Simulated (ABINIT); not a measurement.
**Quasiparticle gap of SnS (Pnma) in ABINIT**

Aim: the G0W0 gap of SnS (Pnma) on PBE with spin-orbit coupling, step by step.

Program: ABINIT 10.8.3. Level of theory: PBE and many-body steps on it, plane waves. Results are calculated unless marked as measured.

**Experimental background.**

- Gap 1.23 eV: lowest direct transition E1, y-polarised, valley on Gamma-Y; photoreflectance, Aspnes fit; 20 K; bulk crystal (exfoliated Bridgman single crystal) (“Linear dichroism of the optical properties of SnS and SnSe van der Waals crystals”, 2024, arxiv:2409.17412).

- Gap 1.07 eV: experimental band gap of bulk SnS, quoted; ceramic (bulk SnS from earlier work) (quoted in “Enhanced Thermoelectric Performance of Tin(II) Sulfide Thin Films Prepared by Aerosol Assisted Chemical Vapor Deposition”, 2023, pmc:10131136).

- Gap 1.09 eV: fundamental indirect gap at room temperature; optical absorption; 300 K; bulk crystal (exfoliated Bridgman single crystal) (“Linear dichroism of the optical properties of SnS and SnSe van der Waals crystals”, 2024, arxiv:2409.17412).

- Gap 1.29 eV: direct gap from Tauc plot, p-type film, Tsub 333 C; UV-Vis-IR transmittance, Tauc plot; film (RF-sputtered Cl-containing p-type film without S plasma, 190 nm) on SiO2 glass (“n-type electrical conduction in SnS thin films”, 2021, arxiv:2107.05280).

- Gap 1.05 eV: indirect optical gap; diffuse reflectance UV-Vis spectroscopy; ceramic (sintered textured pellet) (“Topotactic anion-exchange in thermoelectric nanostructured layered tin chalcogenides with reduced selenium content”, 2018, pmc:5939836).

This is a selection; 5 further reports are not listed.

## 1. The starting structure

It takes space group Pnma (No. 62, orthorhombic). Conventional cell: a = 11.200 Å, b = 3.987 Å, c = 4.334 Å, α = 90.00°, β = 90.00°, γ = 90.00°. Nearest to Sn lie 3 S at 2.63 to 2.67 Å. S has 3 Sn at 2.63 to 2.67 Å nearest. Farther neighbours and most contacts between anions are not listed.

The cell and positions come from the Crystallography Open Database and are kept as given unless a step says otherwise.

## 2. Ground state

This step: ABINIT 10.8.3; DFT, PBE with spin-orbit coupling, plane waves, norm-conserving pseudopotentials.

The ground-state density comes first.

run.abi reads:

```
acell 3*1.0 Angstrom
rprim 
  11.200000000000 0.000000000000 0.000000000000
  0.000000000000 3.987000000000 0.000000000000
  0.000000000000 0.000000000000 4.334000000000
ntypat 2
znucl 50 16
natom 8
typat 1 1 1 1 2 2 2 2
xred 
  0.119400000000 0.250000000000 0.119800000000
  0.380600000000 0.750000000000 0.619800000000
  0.619400000000 0.250000000000 0.380200000000
  0.880600000000 0.750000000000 0.880200000000
  0.850800000000 0.250000000000 0.479300000000
  0.649200000000 0.750000000000 0.979300000000
  0.350800000000 0.250000000000 0.020700000000
  0.149200000000 0.750000000000 0.520700000000
pp_dirpath "pseudos"
pseudos "Sn.upf, S.upf"
ecut 38
nspinor 2
ngkpt 2 4 4
nshiftk 1
shiftk 0 0 0
kptopt 1
chksymbreak 0
nband 128
occopt 1
tolvrs 1e-08
nstep 60
prtwf 0
optforces 0
optstress 0
indata_prefix "in"
outdata_prefix "out"
tmpdata_prefix "tmp"
```

Started as:

```sh
$ OMP_NUM_THREADS=1 mpirun -n 4 abinit run.abi > log
```

Numbers of over 12 decimals in the logs are rounded to 6 here.

Log:

```text
.Version 10.8.3 of ABINIT. v10.8.2 released Aug 2026.

 Symmetries : space group Pn m a (# 62); Bravais oP (primitive ortho.)
================================================================================
 Values of the parameters that define the memory need of the present run
     intxc =       0    ionmov =       0      iscf =       7    lmnmax =      17
     lnmax =      17     mgfft =     120  mpssoang =       5    mqgrid =    5874
     natom =       8  nloc_mem =       1    nspden =       1   nspinor =       2
    nsppol =       1      nsym =       8    n1xccc =    2501    ntypat =       2
    occopt =       1   xclevel =       2
-    mband =         128        mffmem =           1         mkmem =           5
       mpw =       14666          nfft =      259200          nkpt =          18
================================================================================
  Rough estimation (10% accuracy) of disk space for files :
================================================================================

--------------------------------------------------------------------------------
------------- Echo of variables that govern the present computation ------------
--------------------------------------------------------------------------------
 -outvars: echo values of preprocessed input variables --------
            acell      1.8897261259E+00  1.8897261259E+00  1.8897261259E+00 Bohr

      chksymbreak           0
             ecut      3.80000000E+01 Hartree
-          fftalg         312

              ixc     -101130
              kpt      0.00000000E+00  0.00000000E+00  0.00000000E+00
                       5.00000000E-01  0.00000000E+00  0.00000000E+00
                       0.00000000E+00  2.50000000E-01  0.00000000E+00
                       5.00000000E-01  2.50000000E-01  0.00000000E+00
                       0.00000000E+00  5.00000000E-01  0.00000000E+00
                       5.00000000E-01  5.00000000E-01  0.00000000E+00
                       0.00000000E+00  0.00000000E+00  2.50000000E-01
                       5.00000000E-01  0.00000000E+00  2.50000000E-01
                       0.00000000E+00  2.50000000E-01  2.50000000E-01
   [... 7 further rows ...]
                       0.00000000E+00  5.00000000E-01  5.00000000E-01
                       5.00000000E-01  5.00000000E-01  5.00000000E-01
         kptrlatt        2    0    0      0    4    0      0    0    4
          kptrlen      3.01373523E+01
P           mkmem           5
            natom           8
            nband         128
            ngfft         120      45      48
             nkpt          18
          nspinor           2
            nstep          60
             nsym           8
           ntypat           2
              occ      1.000000  1.000000  1.000000  1.000000  1.000000  1.000000
                       1.000000  1.000000  1.000000  1.000000  1.000000  1.000000
                       1.000000  1.000000  1.000000  1.000000  1.000000  1.000000
                       1.000000  1.000000  1.000000  1.000000  1.000000  1.000000
                       1.000000  1.000000  1.000000  1.000000  1.000000  1.000000
                       1.000000  1.000000  1.000000  1.000000  1.000000  1.000000
                       1.000000  1.000000  1.000000  1.000000  1.000000  1.000000
                       1.000000  1.000000  1.000000  1.000000  1.000000  1.000000
                       1.000000  1.000000  1.000000  1.000000  1.000000  1.000000
   [... 11 further rows ...]
                       0.000000  0.000000  0.000000  0.000000  0.000000  0.000000
                       0.000000  0.000000
        optforces           0
        optstress           0
            prtwf           0
            rprim      1.1200000000E+01  0.0000000000E+00  0.0000000000E+00
[...]
spgroup          62

           tolvrs      1.00000000E-08

             xred      1.1940000000E-01  2.5000000000E-01  1.1980000000E-01
[...]
znucl       50.00000   16.00000

================================================================================

 chkinp: Checking input parameters for consistency.

================================================================================
== DATASET  1 ==================================================================
-   mpi_nproc: 4, omp_nthreads: 1 (-1 if OMP is not activated)

--- !DatasetInfo
iteration_state: {dtset: 1, }
dimensions: {natom: 8, nkpt: 18, mband: 128, nsppol: 1, nspinor: 2, nspden: 1, mpw: 14666, }
cutoff_energies: {ecut:  38.0, pawecutdg:  -1.0, }
electrons: {nelect:   1.12000000E+02, charge:   0.00000000E+00, occopt:   1.00000000E+00, tsmear:   1.00000000E-02, }

 Real(R)+Recip(G) space primitive vectors, cartesian coordinates (Bohr,Bohr^-1):
 R(1)= 21.1649326  0.0000000  0.0000000  G(1)=  0.0472480  0.0000000  0.0000000
 R(2)=  0.0000000  7.5343381  0.0000000  G(2)=  0.0000000  0.1327257  0.0000000
 R(3)=  0.0000000  0.0000000  8.1900730  G(3)=  0.0000000  0.0000000  0.1220990
 Unit cell volume ucvol=  1.3060198E+03 bohr^3
 Angles (23,13,12)=  9.00000000E+01  9.00000000E+01  9.00000000E+01 degrees

 getcut: wavevector=  0.0000  0.0000  0.0000  ngfft= 120  45  48
         ecut(hartree)=     38.000   => boxcut(ratio)=   2.04318

--- Pseudopotential description ------------------------------------------------
[...]
================================================================================

--- !BeginCycle
iteration_state: {dtset: 1, }
solver: {iscf: 7, nstep: 60, nline: 4, wfoptalg: 0, }
tolerances: {tolvrs: 1.00E-08, }

     iter   Etot(hartree)      deltaE(h)  residm     vres2
 ETOT  1  -926.59267011050    -9.266E+02 3.202E-01 7.724E+02
 ETOT  2  -930.37268874836    -3.780E+00 3.872E-02 3.005E+02
 ETOT  3  -930.41205559140    -3.937E-02 1.316E-02 2.752E+00
 ETOT  4  -930.41230417089    -2.486E-04 3.347E-03 6.343E-01
 ETOT  5  -930.41237389958    -6.973E-05 2.087E-03 4.051E-02
 ETOT  6  -930.41238292640    -9.027E-06 1.765E-03 2.179E-03
 ETOT  7  -930.41238309570    -1.693E-07 7.020E-04 7.331E-05
 ETOT  8  -930.41238310120    -5.502E-09 6.571E-04 1.150E-06
 ETOT  9  -930.41238310133    -1.344E-10 2.616E-04 1.222E-07
 ETOT 10  -930.41238310135    -2.058E-11 4.912E-04 5.283E-09

 At SCF step   10       vres2   =  5.28E-09 < tolvrs=  1.00E-08 =>converged.

--- !ResultsGS
iteration_state: {dtset: 1, }
comment   : Summary of ground state results
lattice_vectors:
- [ 21.1649326,   0.0000000,   0.0000000, ]
- [  0.0000000,   7.5343381,   0.0000000, ]
- [  0.0000000,   0.0000000,   8.1900730, ]
lattice_lengths: [  21.16493,    7.53434,    8.19007, ]
lattice_angles: [ 90.000,  90.000,  90.000, ] # degrees, (23, 13, 12)
lattice_volume:   1.3060198E+03
convergence: {deltae: -2.058E-11, res2:  5.283E-09, residm:  4.912E-04, diffor:  0.000E+00, }
etotal    :  -9.30412383E+02
entropy   :   0.00000000E+00
fermie    :   2.37667803E-01
cartesian_stress_tensor: null
pressure_GPa: null
xred      :
- [  1.1940E-01,   2.5000E-01,   1.1980E-01, Sn]
- [  3.8060E-01,   7.5000E-01,   6.1980E-01, Sn]
- [  6.1940E-01,   2.5000E-01,   3.8020E-01, Sn]
- [  8.8060E-01,   7.5000E-01,   8.8020E-01, Sn]
- [  8.5080E-01,   2.5000E-01,   4.7930E-01,  S]
- [  6.4920E-01,   7.5000E-01,   9.7930E-01,  S]
- [  3.5080E-01,   2.5000E-01,   2.0700E-02,  S]
- [  1.4920E-01,   7.5000E-01,   5.2070E-01,  S]
cartesian_forces: null
force_length_stats: {min: null, max: null, mean: null, }

 Integrated electronic density in atomic spheres:
 ------------------------------------------------
 Atom  Sphere_radius  Integrated_density
[...]
================================================================================

 ----iterations are completed or convergence reached----

 Mean square residual over all n,k,spin=   49.469E-08; max=  49.123E-05
 reduced coordinates (array xred) for    8 atoms
[...]
0.880600000000      0.750000000000      0.880200000000
       0.850800000000      0.250000000000      0.479300000000
       0.649200000000      0.750000000000      0.979300000000
       0.350800000000      0.250000000000      0.020700000000
       0.149200000000      0.750000000000      0.520700000000
 rms dE/dt=  0.0000E+00; max dE/dt=  0.0000E+00; dE/dt below (all hartree)
    1       0.000000000000      0.000000000000      0.000000000000
    2       0.000000000000      0.000000000000      0.000000000000
    3       0.000000000000      0.000000000000      0.000000000000
    4       0.000000000000      0.000000000000      0.000000000000
    5       0.000000000000      0.000000000000      0.000000000000
    6       0.000000000000      0.000000000000      0.000000000000
    7       0.000000000000      0.000000000000      0.000000000000
    8       0.000000000000      0.000000000000      0.000000000000

 cartesian coordinates (angstrom) at end:
[...]
4      9.862720     2.990250     3.814787
    5      9.528960     0.996750     2.077286
    6      7.271040     2.990250     4.244286
    7      3.928960     0.996750     0.089714
    8      1.671040     2.990250     2.256714
 length scales=  1.889726125908  1.889726125908  1.889726125908 bohr
              =  1.000000000000  1.000000000000  1.000000000000 angstroms
 prteigrs : about to open file out_EIG
 Fermi (or HOMO) energy (hartree) =   0.23767   Average Vxc (hartree)=  -0.37084
 Eigenvalues (hartree) for nkpt=  18  k points:
 kpt#   1, nband=128, wtk=  0.03125, kpt=  0.0000  0.0000  0.0000 (reduced coord)
  -4.50944   -4.50944   -4.50944   -4.50944   -4.50943   -4.50943   -4.50943   -4.50943
  -3.07799   -3.07799   -3.07799   -3.07799   -3.07799   -3.07799   -3.07799   -3.07799
  -2.80039   -2.80039   -2.80038   -2.80038   -2.80038   -2.80038   -2.80038   -2.80038
  -2.79923   -2.79923   -2.79923   -2.79923   -2.79922   -2.79922   -2.79921   -2.79921
  -0.56410   -0.56410   -0.56401   -0.56401   -0.56395   -0.56395   -0.56385   -0.56385
  -0.56297   -0.56297   -0.56287   -0.56287   -0.56256   -0.56256   -0.56240   -0.56240
  -0.52654   -0.52654   -0.52633   -0.52633   -0.52627   -0.52627   -0.52614   -0.52614
  -0.52565   -0.52565   -0.52551   -0.52551   -0.52524   -0.52524   -0.52487   -0.52487
  -0.52458   -0.52458   -0.52448   -0.52448   -0.52406   -0.52406   -0.52370   -0.52370
  -0.26993   -0.26993   -0.25811   -0.25811   -0.22364   -0.22364   -0.20547   -0.20547
  -0.02662   -0.02662    0.01316    0.01316    0.03495    0.03495    0.06706    0.06706
   0.06793    0.06793    0.10466    0.10466    0.11030    0.11030    0.11192    0.11192
   0.12206    0.12206    0.12435    0.12435    0.14976    0.14976    0.16114    0.16114
   0.16892    0.16892    0.19564    0.19564    0.21012    0.21012    0.21983    0.21983
   0.27313    0.27313    0.34669    0.34669    0.34746    0.34746    0.35146    0.35146
   0.36065    0.36065    0.37717    0.37717    0.39059    0.39059    0.42012    0.42114
 prteigrs : prtvol=0 or 1, do not print more k-points.

--- !EnergyTerms
iteration_state     : {dtset: 1, }
comment             : Components of total free energy in Hartree
kinetic             :  3.23123542347117E+02
hartree             :  3.23914975840836E+02
xc                  : -1.20707597319144E+02
Ewald energy        : -4.84491846289142E+02
psp_core            :  1.24672859389036E+01
local_psp           : -9.66922603330159E+02
non_local_psp       : -1.77961402897646E+01
total_energy        : -9.30412383101353E+02
total_energy_eV     : -2.53178107246146E+04
band_energy         : -1.25533653728847E+02

== END DATASET(S) ==============================================================
================================================================================

 -outvars: echo values of variables after computation  --------
           etotal     -9.3041238310E+02
            nband         128
             nkpt          18
          spgroup          62
 [... the other variables as echoed above ...]

 Calculation completed.
```

It took 24 min on 4 MPI ranks of Arm Neoverse V2, shared host; peak memory 1.6 GiB.

This step gave:

| Item | Value |
| --- | --- |
| total energy | -25317.8107 eV |
| gap | 0.9649 eV |
| k of the valence top | 0.5, 0, 0.5 |
| k of the conduction bottom | 0, 0, 0 |
| least direct gap | 1.355 eV |

The gap is indirect, with the least direct gap 0.39 eV higher.

(Part 1 of 3 ends here.)

[Paths, hosts, dates, memory and timing lines, banners, echoed tables and standing remarks are left out of the program output.]

[Logs are printed without paths, hosts, clocks, repeated set-up lines and the standing remarks that a program may print on its own settings, such as how far it seeks lower states.]

[Runs of the session that timed out or met a known fault of the program may be left out.]

[Hosts, paths, dates, database ids (printed as entryN), source tags and the programs' standing remarks are cut or masked in the printed files.]

[G0W0 gaps are taken among the corrected bands and points alone; a level outside them can change the order at an edge.]

[Where the unnamed code stands beside ABINIT at settings called matched, ABINIT's density can come from a denser mesh and the files from another edition; pairs whose starting gaps differed by over 0.03 eV were left out, so agreement reads better than it is.]
